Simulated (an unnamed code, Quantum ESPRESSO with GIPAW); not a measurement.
# From a field gradient to a quadrupolar line: 17O in K2HS2NO6

A plane-wave PAW calculation (PBEsol, the unnamed code) gives this electric field gradient, in 10²¹ V/m² and Cartesian axes, at one O site of K2HS2NO6 (atom 9; non-bridging on S; 4 neighbours; site symmetry 1):

```
     -1.9119        5.3173       -4.8575
      5.3173        0.9575       -8.4641
     -4.8575       -8.4641        0.9544
```

17O has spin 5/2, Q = -0.02558 barn and |γ|/2π = 5.7742 MHz/T. The cell is the C2/c form of a database entry, atoms relaxed, static and at 0 K. The PAW files were made for PBE.

**Task.** Find C_Q, η_Q and ν_Q, and the shift and width of the central transition under fast MAS at 14.1 T and 16.4 T.

1. The tensor is symmetric and traceless. Its eigenvalues, ordered by size, are V_xx = -5.3641, V_yy = -7.5489 and V_zz = 12.9129.

2. η_Q = (V_xx − V_yy)/V_zz = 0.169.

3. C_Q = eQV_zz/h. One unit of 10²¹ V/m² with one barn gives 24.18 MHz, so C_Q = 24.18 × −0.02558 × 12.9129 = -7.987 MHz. A spectrum shows its size, not its sign.

4. ν_Q = 3C_Q/[2I(2I−1)] = 1.198 MHz in size, and P_Q = |C_Q|√(1 + η²/3) = 8.025 MHz.

5. The resonances lie at ν0 = 81.42 and 94.70 MHz, so ν_Q/ν0 is 0.015 at most and second order holds. The centre of gravity moves by δ_Q = −(3/40)(P_Q/ν0)² F × 10⁶ ppm, with F = [I(I+1) − 3/4]/[I²(2I−1)²] = 0.08: -58.3 ppm at 14.1 T and -43.1 ppm at 16.4 T.

6. Summing the second-order term over orientations gives a full width of 131 ppm (11 kHz) and 96.7 ppm (9.2 kHz). In ppm both fall as 1/B²: (14.1/16.4)² = 0.739. The spinning rate must pass the static width for this shape to show cleanly.

Measured cost: 6.4 s on 4 threads of Arm Neoverse V1, shared host (unnamed code, SCF and fields at the nuclei, PBEsol, K2HS2NO6, 24 atoms, k-mesh 3×3×3, cutoff 420 eV).

[Banner, clock, file and message-heading lines were taken out of the pw.x and gipaw.x logs.]

[Logs are printed without paths, hosts, clocks, repeated set-up lines and the standing remarks that a program may print on its own settings, such as how far it seeks lower states.]

[Hosts, paths, dates, database ids (printed as entryN), source tags and the programs' standing remarks are cut or masked in the printed files.]

[This study's Quantum ESPRESSO runs used a patched development version (8.0dev).]
